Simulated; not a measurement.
# O_i (9-fold void) (−2) in a 56-atom cell of Na2CrO4 (Cmcm)

One charge state (−2) of a self-interstitial in Na2CrO4 (Cmcm), run in a cell of 56 host atoms with 1 O put in.

Main program and level: unnamed code; plane-wave PAW DFT, PBEsol; relaxation and single points of a defect supercell at fixed charge in a uniform background.

### Step 1. The starting structure

The cell holds 57 atoms: 16 Na, 8 Cr and 33 O. Its edges and angles: a = 11.628 Å, b = 9.203 Å, c = 10.917 Å, α = 70.0°, β = 48.1°, γ = 61.9°. It derives from Na2CrO4 (space group Cmcm). Nearest the centre at fractional (0.240, 0.250, 0.250): O57 at 0.00 Å, O49 at 2.22 Å, O42 at 2.22 Å, Cr21 at 2.23 Å, Cr17 at 2.23 Å, O25 at 2.27 Å, O46 at 2.30 Å, O53 at 2.30 Å. The cell carries charge −2.

Known beforehand: the electronic dielectric constant, (2.90, 2.85, 2.90), and the static one, (25.64, 6.29, 5.31), from a response run on this crystal (DFPT, PBEsol) at that run's own cell.

The cell's shortest repeat is 9.2 Å.

The run is spin-polarised, with the moment locked to 2 μB.

### Step 2. Relaxation, PBEsol

Random displacements of about 0.05 Å break the site symmetry at the start, so that the relaxation can reach a distorted minimum if there is one. Forces are taken at one point at (¼, ¼, ¼). The cell holds 2 electrons more than the neutral one, with a uniform background that keeps it neutral on the whole. The moment is locked at 2 μB to get this spin state; other moments, where tried, are runs of their own.

The input, qm2_M2.relax/input.yaml:

```yaml
crystal:
  lattice:
    - [0.0, 9.21092277, 7.09648259]
    - [5.85930775, 0.0, 7.09648259]
    - [5.85930775, 9.21092277, 0.0]
  atoms:
    - { symbol: Na, position: [0.03296053, 0.21703947, 0.28296053] }
    - { symbol: Na, position: [0.03296053, 0.21703947, 0.78296053] }
    - { symbol: Na, position: [0.53296053, 0.71703947, 0.28296053] }
    - { symbol: Na, position: [0.53296053, 0.71703947, 0.78296053] }
    - { symbol: Na, position: [0.46703947, 0.28296053, 0.21703947] }
    - { symbol: Na, position: [0.46703947, 0.28296053, 0.71703947] }
    - { symbol: Na, position: [0.96703947, 0.78296053, 0.21703947] }
    - { symbol: Na, position: [0.96703947, 0.78296053, 0.71703947] }
    - { symbol: Na, position: [0.25, 0.75, 0.25] }
    - { symbol: Na, position: [0.25, 0.75, 0.75] }
    - { symbol: Na, position: [0.75, 0.25, 0.25] }
    - { symbol: Na, position: [0.75, 0.25, 0.75] }
    - { symbol: Na, position: [0.0, 0.5, 0.0] }
    - { symbol: Na, position: [0.0, 0.5, 0.5] }
    - { symbol: Na, position: [0.5, 0.0, 0.0] }
    - { symbol: Na, position: [0.5, 0.0, 0.5] }
    - { symbol: Cr, position: [0.1981344, 0.0518656, 0.4481344] }
    - { symbol: Cr, position: [0.1981344, 0.0518656, 0.9481344] }
    - { symbol: Cr, position: [0.6981344, 0.5518656, 0.4481344] }
    - { symbol: Cr, position: [0.6981344, 0.5518656, 0.9481344] }
    - { symbol: Cr, position: [0.3018656, 0.4481344, 0.0518656] }
    - { symbol: Cr, position: [0.3018656, 0.4481344, 0.5518656] }
    - { symbol: Cr, position: [0.8018656, 0.9481344, 0.0518656] }
    - { symbol: Cr, position: [0.8018656, 0.9481344, 0.5518656] }
    - { symbol: O, position: [0.15665528, 0.40616721, 0.09383279] }
    - { symbol: O, position: [0.15665528, 0.40616721, 0.59383279] }
    - { symbol: O, position: [0.65665528, 0.90616721, 0.09383279] }
    - { symbol: O, position: [0.65665528, 0.90616721, 0.59383279] }
    - { symbol: O, position: [0.15616721, 0.90665528, 0.09334472] }
    - { symbol: O, position: [0.15616721, 0.90665528, 0.59334472] }
    - { symbol: O, position: [0.65616721, 0.40665528, 0.09334472] }
    - { symbol: O, position: [0.65616721, 0.40665528, 0.59334472] }
    - { symbol: O, position: [0.34334472, 0.09383279, 0.40616721] }
    - { symbol: O, position: [0.34334472, 0.09383279, 0.90616721] }
    - { symbol: O, position: [0.84334472, 0.59383279, 0.40616721] }
    - { symbol: O, position: [0.84334472, 0.59383279, 0.90616721] }
    - { symbol: O, position: [0.34383279, 0.59334472, 0.40665528] }
    - { symbol: O, position: [0.34383279, 0.59334472, 0.90665528] }
    - { symbol: O, position: [0.84383279, 0.09334472, 0.40665528] }
    - { symbol: O, position: [0.84383279, 0.09334472, 0.90665528] }
    - { symbol: O, position: [0.03112343, 0.21887657, 0.01041483] }
    - { symbol: O, position: [0.03112343, 0.21887657, 0.51041483] }
    - { symbol: O, position: [0.53112343, 0.71887657, 0.01041483] }
    - { symbol: O, position: [0.53112343, 0.71887657, 0.51041483] }
    - { symbol: O, position: [0.46887657, 0.28112343, 0.48958517] }
    - { symbol: O, position: [0.46887657, 0.28112343, 0.98958517] }
    - { symbol: O, position: [0.96887657, 0.78112343, 0.48958517] }
    - { symbol: O, position: [0.96887657, 0.78112343, 0.98958517] }
    - { symbol: O, position: [0.26041483, 0.98958517, 0.28112343] }
    - { symbol: O, position: [0.26041483, 0.98958517, 0.78112343] }
    - { symbol: O, position: [0.76041483, 0.48958517, 0.28112343] }
    - { symbol: O, position: [0.76041483, 0.48958517, 0.78112343] }
    - { symbol: O, position: [0.23958517, 0.51041483, 0.21887657] }
    - { symbol: O, position: [0.23958517, 0.51041483, 0.71887657] }
    - { symbol: O, position: [0.73958517, 0.01041483, 0.21887657] }
    - { symbol: O, position: [0.73958517, 0.01041483, 0.71887657] }
    - { symbol: O, position: [0.240385, 0.250146, 0.249854] }
  host:
    repeats: [1, 1, 1]
    atoms:
      - { symbol: Na, position: [0.03296053, 0.21703947, 0.28296053] }
      - { symbol: Na, position: [0.03296053, 0.21703947, 0.78296053] }
      # ... 54 more atoms of the perfect host
total_charge: -2
basis:
  ecutwfc: 420
  xc_grid: 2
hamiltonian:
  xc: pbesol
kpoints:
  mp_grid: { grid: [1, 1, 1], shift: [0.25, 0.25, 0.25] }
magnetization:
  spin_polarized: true
  initial_magnetization: 2
  spin_locking: { lock_magnetization: hard }
scf:
  occupations: { method: fixed }
  max_iter: 80
output:
  forces: true
  charged_corrections:
    epsilon: [2.9, 2.85, 2.9]
    static_epsilon: [25.64, 6.29, 5.31]
    defect_position: [0.240385, 0.250146, 0.249854]
relax:
  f_tol: 0.02
  max_steps: 80
  random_displacement: { amplitude: 0.05, seed: 7403 }
checkpoint:
  write: "../qm2_M2.relax.run"
  compress: false
  write_wavefunctions: true
  write_every: 100000
```

Started as:

```bash
$ dft run input.yaml --threads 4 --pin off --max-ram 7536MiB --backend cpu --events-out ev --progress --plain --runs-dir out
```

Numbers of over 12 decimals in the logs are rounded to 6 here.

Log:

```text
[... repeated set-up lines and file paths are left out, and long positions are rounded to six places ...]
Engine: dft, aarch64-unknown-linux-gnu
Pseudopotentials: kind: paw
Pseudopotential: Na, paw, valence charge 9, recommended cutoff 420 eV (normal), Na.paw
Pseudopotential: Cr, paw, valence charge 14, recommended cutoff 420 eV (normal), Cr.paw
Pseudopotential: O, paw, valence charge 6, recommended cutoff 420 eV (normal), O.paw
Functional definition: PBEsol
  exchange = pbesol_x
  correlation = pbesol_c
Crystal: 57 atoms, lattice volume = 765.989 Å³
Basis set: ecut = 420 eV, 15027 PW (Γ), exchange–correlation on 160×128×150 points (8 copies of the dense FFT grid, shifted against one another)
Bands: 286, of which v1, the nominal top of the filled ones, is band 228 counted from 1 (227 counted from 0)
Symmetry: 1 space group operations
k-points: 1
Non-local potential: Na, projectors of the file, l = 0: 3, l = 1: 2, l = 2: 1
Non-local potential: Cr, projectors of the file, l = 0: 3, l = 1: 2, l = 2: 3, l = 3: 1
Non-local potential: O, projectors of the file, l = 0: 2, l = 1: 2, l = 2: 1
PAW form: soft (Blöchl's): semilocal exchange-correlation on the pseudo side does not see the compensation charge
PAW frozen core: Na, regenerated for the run's functional, and the local potential with it (the file was generated under x = pbe(κ = 0.804, μ = 0.219515), c = pbe(β = 0.066725))
PAW frozen core: Cr, regenerated for the run's functional, and the local potential with it (the file was generated under x = pbe(κ = 0.804, μ = 0.219515), c = pbe(β = 0.066725))
PAW frozen core: O, regenerated for the run's functional, and the local potential with it (the file was generated under x = pbe(κ = 0.804, μ = 0.219515), c = pbe(β = 0.066725))
PAW one-centre angular grid: Na, 110 points (default); XC on 64 Gauss nodes
PAW one-centre angular grid: Cr, 590 points (default); XC on 64 Gauss nodes
PAW one-centre angular grid: O, 110 points (default); XC on 64 Gauss nodes
Initial density: superposition of atomic densities (chi_scale 0.1, normalization cell, long waves kept (reshape's long-wave potential 0.26 eV rms))
Starting moments: Σ|m| = 2 μB on 57 of 57 sites
Initial wavefunctions: pseudopotential atomic-orbital guess
Functional: x = pbesol(κ = 0.804, μ = 0.123457), c = pbesol(β = 0.046)
SCF iter   1: F=—  HF=-68945.280680 eV  |F-HF|=—  |Δ(HF+E_count)|=         —  Δρ=6.30e-2 (↑5.72e-2 ↓6.30e-2)  dr2=1.19e2  dr2_m=1.42e0  M=2.000 μB ∫|m|=2.091 μB  β_m=0.30  ethr=3.10e-3  ⟨swp⟩=4.0  Hψ=1530  notcnv=0  defer=94
preconditioner: auto → Resta (q_TF=auto, 2.502 Å⁻¹)  ε∞=4.6  [insulator: Δε(μ)=0.081 eV  Ē_g=11.565 eV  n_scr=222 (ndim 8)  ℏωp=21.8 eV  f_vac=0.000  ε∞_Penn≈4.6]
spin=Collinear: Resta preconditioning applied to the charge; magnetization (m = ρ↑ − ρ↓) channel mixes plain (no charge-response kernel on spin).
SCF iter   2: F=—  HF=-68932.956879 eV  |F-HF|=—  |Δ(HF+E_count)|=    1.23e1  Δρ=5.81e-2 (↑5.81e-2 ↓5.59e-2)  dr2=1.45e2  dr2_m=5.43e-1  M=2.000 μB ∫|m|=2.145 μB  β_m=0.26  ethr=3.10e-3  ⟨swp⟩=3.0  Hψ=1107  notcnv=0  defer=99
SCF iter   3: F=—  HF=-68930.723970 eV  |F-HF|=—  |Δ(HF+E_count)|=    2.23e0  Δρ=3.46e-2 (↑3.46e-2 ↓3.19e-2)  dr2=3.47e1  dr2_m=6.77e-1  M=2.000 μB ∫|m|=2.090 μB  β_m=0.25  ethr=3.10e-3  ⟨swp⟩=2.5  Hψ=1073  notcnv=0  defer=103
SCF iter   4: F=—  HF=-68927.601098 eV  |F-HF|=—  |Δ(HF+E_count)|=    3.12e0  Δρ=2.44e-2 (↑2.44e-2 ↓2.34e-2)  dr2=1.78e1  dr2_m=5.36e-1  M=2.000 μB ∫|m|=2.148 μB  β_m=0.32  ethr=3.10e-3  ⟨swp⟩=2.0  Hψ=634  notcnv=0  defer=100
SCF iter   5: F=—  HF=-68926.824318 eV  |F-HF|=—  |Δ(HF+E_count)|=   7.77e-1  Δρ=2.80e-2 (↑2.80e-2 ↓1.98e-2)  dr2=1.91e1  dr2_m=7.13e-1  M=2.000 μB ∫|m|=2.227 μB  β_m=0.27  ethr=3.10e-3  ⟨swp⟩=3.0  Hψ=1517  notcnv=0  defer=107
SCF iter   6: F=—  HF=-68925.090487 eV  |F-HF|=—  |Δ(HF+E_count)|=    1.73e0  Δρ=1.26e-2 (↑1.18e-2 ↓1.26e-2)  dr2=3.37e0  dr2_m=4.16e-1  M=2.000 μB ∫|m|=2.239 μB  β_m=0.30  ethr=3.10e-3  ⟨swp⟩=2.0  Hψ=625  notcnv=0  defer=104
SCF iter   7: F=—  HF=-68924.842563 eV  |F-HF|=—  |Δ(HF+E_count)|=   2.48e-1  Δρ=9.82e-3 (↑8.18e-3 ↓9.82e-3)  dr2=1.18e0  dr2_m=2.80e-1  M=2.000 μB ∫|m|=2.332 μB  β_m=0.48  ethr=7.39e-4  ⟨swp⟩=2.5  Hψ=932  notcnv=0  defer=107
SCF iter   8: F=—  HF=-68924.959872 eV  |F-HF|=—  |Δ(HF+E_count)|=   1.17e-1  Δρ=1.22e-2 (↑1.22e-2 ↓7.51e-3)  dr2=2.90e0  dr2_m=2.36e-1  M=2.000 μB ∫|m|=2.427 μB  β_m=0.46  ethr=2.59e-4  ⟨swp⟩=3.0  Hψ=1086  notcnv=0  defer=108
SCF iter   9: F=—  HF=-68924.909597 eV  |F-HF|=—  |Δ(HF+E_count)|=   5.03e-2  Δρ=8.86e-3 (↑8.86e-3 ↓5.07e-3)  dr2=1.63e0  dr2_m=7.80e-2  M=2.000 μB ∫|m|=2.436 μB  β_m=0.38  ethr=2.59e-4  ⟨swp⟩=2.5  Hψ=1270  notcnv=0  defer=107
SCF iter  10: F=—  HF=-68924.853846 eV  |F-HF|=—  |Δ(HF+E_count)|=   5.58e-2  Δρ=9.32e-3 (↑9.32e-3 ↓2.35e-3)  dr2=1.22e0  dr2_m=1.38e-1  M=2.000 μB ∫|m|=2.464 μB  β_m=0.35  ethr=2.59e-4  ⟨swp⟩=2.5  Hψ=996  notcnv=0  defer=107
SCF iter  11: F=—  HF=-68924.836764 eV  |F-HF|=—  |Δ(HF+E_count)|=   1.71e-2  Δρ=6.15e-3 (↑6.15e-3 ↓2.01e-3)  dr2=6.01e-1  dr2_m=5.55e-2  M=2.000 μB ∫|m|=2.438 μB  β_m=0.32  ethr=2.59e-4  ⟨swp⟩=2.0  Hψ=484  notcnv=0  defer=112
SCF iter  12: F=—  HF=-68924.825584 eV  |F-HF|=—  |Δ(HF+E_count)|=   1.12e-2  Δρ=2.16e-3 (↑2.16e-3 ↓1.58e-3)  dr2=9.43e-2  dr2_m=7.87e-3  M=2.000 μB ∫|m|=2.437 μB  β_m=0.30  ethr=1.32e-4  ⟨swp⟩=2.0  Hψ=615  notcnv=0  defer=112
SCF iter  13: F=—  HF=-68924.824274 eV  |F-HF|=—  |Δ(HF+E_count)|=   1.31e-3  Δρ=2.49e-3 (↑2.49e-3 ↓9.74e-4)  dr2=7.50e-2  dr2_m=1.28e-2  M=2.000 μB ∫|m|=2.442 μB  β_m=0.36  ethr=2.07e-5  ⟨swp⟩=2.5  Hψ=650  notcnv=0  defer=112
SCF iter  14: F=—  HF=-68924.827561 eV  |F-HF|=—  |Δ(HF+E_count)|=   3.29e-3  Δρ=2.35e-3 (↑2.35e-3 ↓9.08e-4)  dr2=8.71e-2  dr2_m=8.44e-3  M=2.000 μB ∫|m|=2.439 μB  β_m=0.30  ethr=1.65e-5  ⟨swp⟩=2.5  Hψ=681  notcnv=0  defer=112
SCF iter  15: F=—  HF=-68924.826576 eV  |F-HF|=—  |Δ(HF+E_count)|=   9.86e-4  Δρ=2.10e-3 (↑2.10e-3 ↓5.86e-4)  dr2=4.40e-2  dr2_m=7.80e-3  M=2.000 μB ∫|m|=2.442 μB  β_m=0.28  ethr=1.65e-5  ⟨swp⟩=2.0  Hψ=647  notcnv=0  defer=112
SCF iter  16: F=—  HF=-68924.826440 eV  |F-HF|=—  |Δ(HF+E_count)|=   1.36e-4  Δρ=1.71e-3 (↑1.71e-3 ↓5.27e-4)  dr2=4.04e-2  dr2_m=5.04e-3  M=2.000 μB ∫|m|=2.441 μB  β_m=0.26  ethr=9.66e-6  ⟨swp⟩=2.5  Hψ=582  notcnv=0  defer=112
SCF iter  17: F=—  HF=-68924.827227 eV  |F-HF|=—  |Δ(HF+E_count)|=   7.87e-4  Δρ=1.65e-3 (↑1.65e-3 ↓5.49e-4)  dr2=4.15e-2  dr2_m=4.43e-3  M=2.000 μB ∫|m|=2.445 μB  β_m=0.19  ethr=8.86e-6  ⟨swp⟩=2.5  Hψ=654  notcnv=0  defer=112
[...]
SCF iter   4: F=—  HF=-68928.353304 eV  |F-HF|=—  |Δ(HF+E_count)|=   1.04e-4  Δρ=1.83e-4 (↑1.70e-4 ↓1.83e-4)  dr2=4.99e-4  dr2_m=5.18e-5  M=2.000 μB ∫|m|=2.255 μB  β_m=0.21  ethr=2.01e-7  ⟨swp⟩=2.0  Hψ=827  notcnv=0  defer=91
SCF iter   5: F=—  HF=-68928.353245 eV  |F-HF|=—  |Δ(HF+E_count)|=   5.87e-5  Δρ=1.06e-4 (↑1.06e-4 ↓4.72e-5)  dr2=1.94e-4  dr2_m=1.28e-5  M=2.000 μB ∫|m|=2.255 μB  β_m=0.19  ethr=1.09e-7  ⟨swp⟩=2.0  Hψ=882  notcnv=0  defer=90
SCF iter   6: F=—  HF=-68928.353196 eV  |F-HF|=—  |Δ(HF+E_count)|=   4.93e-5  Δρ=3.67e-5 (↑3.67e-5 ↓2.23e-5)  dr2=2.26e-5  dr2_m=1.48e-6  M=2.000 μB ∫|m|=2.255 μB  β_m=0.20  ethr=4.26e-8  ⟨swp⟩=2.0  Hψ=541  notcnv=0  defer=90
SCF iter   7: F=—  HF=-68928.353488 eV  |F-HF|=—  |Δ(HF+E_count)|=   2.93e-4  Δρ=2.11e-5 (↑2.11e-5 ↓1.95e-5)  dr2=8.86e-6  dr2_m=3.59e-7  M=2.000 μB ∫|m|=2.255 μB  β_m=0.32  ethr=4.97e-9  ⟨swp⟩=1.5  Hψ=483  notcnv=0  defer=90
SCF iter   8: F=—  HF=-68928.353489 eV  |F-HF|=—  |Δ(HF+E_count)|=   5.78e-7  Δρ=3.38e-5 (↑3.38e-5 ↓1.50e-5)  dr2=1.88e-5  dr2_m=1.26e-6  M=2.000 μB ∫|m|=2.255 μB  β_m=0.27  ethr=1.94e-9  ⟨swp⟩=2.0  Hψ=883  notcnv=0  defer=90
SCF iter   9: F=—  HF=-68928.353488 eV  |F-HF|=—  |Δ(HF+E_count)|=   6.49e-7  Δρ=7.72e-6 (↑7.72e-6 ↓7.11e-6)  dr2=1.17e-6  dr2_m=7.03e-8  M=2.000 μB ∫|m|=2.255 μB  β_m=0.30  ethr=1.94e-9  ⟨swp⟩=2.0  Hψ=881  notcnv=0  defer=90
SCF iter  10: F=—  HF=-68928.353488 eV  |F-HF|=—  |Δ(HF+E_count)|=   2.95e-7  Δρ=7.78e-6 (↑7.78e-6 ↓4.52e-6)  dr2=9.48e-7  dr2_m=7.76e-8  M=2.000 μB ∫|m|=2.255 μB  β_m=0.32  ethr=2.58e-10  ⟨swp⟩=2.0  Hψ=873  notcnv=0  defer=90
SCF iter  11: F=—  HF=-68928.353488 eV  |F-HF|=—  |Δ(HF+E_count)|=   6.50e-8  Δρ=4.56e-6 (↑4.56e-6 ↓3.29e-6)  dr2=3.57e-7  dr2_m=2.45e-8  M=2.000 μB ∫|m|=2.255 μB  β_m=0.39  ethr=2.08e-10  ⟨swp⟩=2.0  Hψ=552  notcnv=0  defer=90
SCF iter  12: F=—  HF=-68928.353488 eV  |F-HF|=—  |Δ(HF+E_count)|=   1.04e-7  Δρ=4.65e-6 (↑4.65e-6 ↓2.75e-6)  dr2=4.09e-7  dr2_m=2.31e-8  M=2.000 μB ∫|m|=2.255 μB  β_m=0.32  ethr=7.83e-11  ⟨swp⟩=2.0  Hψ=888  notcnv=0  defer=90
iter 13 did not close the SCF: its close was put off for a magnetic moment that had not settled (scf_convergence_deferred on its scf_iter line)
SCF iter  13: F=-68928.353488 eV  HF=-68928.353488 eV  |F-HF|=3.92e-8  |Δ(HF+E_count)|=   1.71e-8  Δρ=1.96e-6 (↑1.96e-6 ↓1.13e-6)  dr2=7.19e-8  dr2_m=3.97e-9  M=2.000 μB ∫|m|=2.255 μB  β_m=0.31  ethr=2.19e-11  ⟨swp⟩=2.0  Hψ=1469  notcnv=0
SCF iter  14: F=-68928.353488 eV  HF=-68928.353488 eV  |F-HF|=2.08e-9  |Δ(HF+E_count)|=   5.84e-9  Δρ=9.48e-7 (↑9.48e-7 ↓8.81e-7)  dr2=1.78e-8  dr2_m=1.06e-9  M=2.000 μB ∫|m|=2.255 μB  ethr=1.58e-11  ⟨swp⟩=1.0  Hψ=1194  notcnv=0
SCF 30 converged in 14 iterations: F = -68928.353488 eV  dr2 = 1.78e-8
relax step  30: F+E_penalty+E_count = -68928.35348843 eV  Δ(F+E_penalty+E_count) = -2.387e-4 eV  max|allowed force component| = 1.457e-2 eV/Å  Δτ_max = 0.0079 Å  (14 SCF iters, accepted)
NSCF: frozen V_eff on 1 k-points
the band table was solved once a step of the walk had ended and its energy, with any forces and stress, was formed, with the checks that follow a solve (2181 applications of the Hamiltonian). They found nothing against the state; [...]
SCF converged after 14 iterations
Stability checked in part: among states of this total moment the steps that led to this state did not find it unstable. No probe was made; neither looks for a lower state of another moment (fixed_total_moment; see scf.lower_state_search)
Magnetization: 2.0000 μB (229.0000 up, 227.0000 down)
Absolute magnetization: 2.2679 μB (∫|ρ↑−ρ↓|, with the PAW one-centre terms)
Spin contamination: 0.0117 ħ² per cell (⟨S²⟩ above its minimum at these occupations)
Per-site moments (μB) at R_I (Å): [(0.000811575, 0.966134), (0.000494328, 0.940858), (0.000754097, 0.949400), [... 54 left out ...]
Free energy (F): -68928.353488 eV
Harris-Foulkes:  -68928.353488 eV  (|F-HF|=2.08e-9)
Internal energy: -68928.353488 eV  (E = F + TS)
E sigma→0 (E₀):  -68928.353488 eV
Fermi energy:    5.817970 (↑ 5.817970, ↓ 3.984818) eV
--- Per-component energies (eV) ---
  E_band       = -6788.492938
  E_kinetic    = 10419.577808
  E_local      = -50708.779372  (includes V_loc(G=0)·N_el)
  E_nonlocal   = 4075.338974
  E_hartree    = 19197.465164
  E_xc         = -4130.341768
  E_vxc        = -5301.920676  (∫ρ·V_xc dr)
  E_paw        = -18390.283583  (= ΣΔE_a)
  E_vpaw       = -3667.727197  (= ΣTr[D̂ρ^β])
  E_aug_tail   = 0.083250  (compensation charges beyond the density's cutoff)
  E_ewald      = -29394.733559
  E_core_change = 3.319597  (= ΣΔE_core)
  E_smearing   = -0.000000  (= −TS)
  E_closure    = 0.000000  (closes the sum)
  E_deformation_potential = -25.066326  (in the stress; not in F)
  Σ components = -68928.353488   (vs F -68928.353488, Δ=0.00e0)
--- Forces (eV/Å), atoms counted from 1 ---
  atom   1  Na    -0.00000085    -0.00040151     0.00103831
  atom   2  Na    -0.00051437    -0.00018017    -0.00091456
  [... 14 atoms left out ...]
  atom  17  Cr    -0.00938375     0.00573076    -0.00236317
  [... 3 atoms left out ...]
  atom  21  Cr    -0.01456777    -0.01013849    -0.00339264
  [... 3 atoms left out ...]
  atom  25  O     -0.00132471    -0.00020900    -0.00020228
  [... 7 atoms left out ...]
  atom  33  O      0.00082173    -0.00076834     0.00086372
  [... 8 atoms left out ...]
  atom  42  O      0.00526084    -0.00325500     0.00095952
  [... 3 atoms left out ...]
  atom  46  O     -0.00067773     0.00352120     0.00034208
  [... 2 atoms left out ...]
  atom  49  O      0.00689990     0.00167345     0.00139600
  [... 3 atoms left out ...]
  atom  53  O      0.00815750     0.00286405     0.00626110
  [... 3 atoms left out ...]
  atom  57  O      0.00645431     0.00766633    -0.01024541
  max |Σ_I F_I| component: 3.54e-5 eV/Å
--- Charged-cell corrections in eV (Makov–Payne, q = -2.000 e, ε = [25.640, 6.290, 5.310]) ---
  F (periodic)     = -68928.353488  (uncorrected; the corrections below are reported, never added to it)
  E_corr1          = +0.887077  (monopole, q²α_M/2ε̄L, of the cell on which ε is isotropic)
  F Makov-Payne    = -68927.466412  (F + E_corr1; no measured alignment; for a localised charge, not one spread in a band: unchecked)
  no potential alignment in this run, which stands beside a crystal: run the host's input off dft write-host-input, and read the two finished runs by dft place-levels (neither reads a slab, a wire or a sheet, whose cell leaves a vacuum)
--- Band table (eV) ---
  k-point 0 ↑: bands = ["-68.4886", "-68.4777", "-68.4620", "-68.4492", [... 278 left out ...] "12.6762", "12.8759", "12.9760", "13.1453"]
  k-point 0 ↓: bands = ["-68.3786", "-68.3674", "-68.3465", "-68.3390", [... 278 left out ...] "12.6934", "12.8891", "12.9897", "13.1710"]
--- Relaxed structure (30 steps of the walk, 26 accepted, 0 SCFs on fresh bases) ---
  F+E_penalty+E_count = -68928.35348843 eV   max|allowed force component| = 1.457e-2 eV/Å
  atoms:
    - { symbol: Na, position: [0.042762, 0.250586, 0.299852] }
    - { symbol: Na, position: [0.029251, 0.215852, 0.776050] }
    [... 14 atoms left out ...]
    - { symbol: Cr, position: [0.201863, 0.038222, 0.459748] }
    [... 3 atoms left out ...]
    - { symbol: Cr, position: [0.297188, 0.434586, 0.051653] }
    [... 3 atoms left out ...]
    - { symbol: O, position: [0.172694, 0.398580, 0.049292] }
    [... 7 atoms left out ...]
    - { symbol: O, position: [0.349510, 0.072297, 0.421362] }
    [... 8 atoms left out ...]
    - { symbol: O, position: [0.026318, 0.196417, 0.548777] }
    [... 3 atoms left out ...]
    - { symbol: O, position: [0.477670, 0.274260, 0.969518] }
    [... 2 atoms left out ...]
    - { symbol: O, position: [0.257291, 0.993810, 0.287729] }
    [... 3 atoms left out ...]
    - { symbol: O, position: [0.202440, 0.590725, 0.187332] }
    [... 3 atoms left out ...]
    - { symbol: O, position: [0.230425, 0.349828, 0.258828] }
```

Elapsed: 15 min, on 4 threads of Arm Neoverse V2, shared host; peak memory 2.6 GiB.

[end of part 1 of 2]

[Logs are printed without paths, hosts, clocks, repeated set-up lines and the standing remarks that a program may print on its own settings, such as how far it seeks lower states.]

[Hosts, paths, dates, database ids (printed as entryN), source tags and the programs' standing remarks are cut or masked in the printed files.]

[A defect's name tells the site on which it was built; relaxed atoms can leave that site.]

[For some hosts the program warned that the k-mesh of the response run may be too coarse for force constants and the static dielectric constant; such warnings are not shown here.]
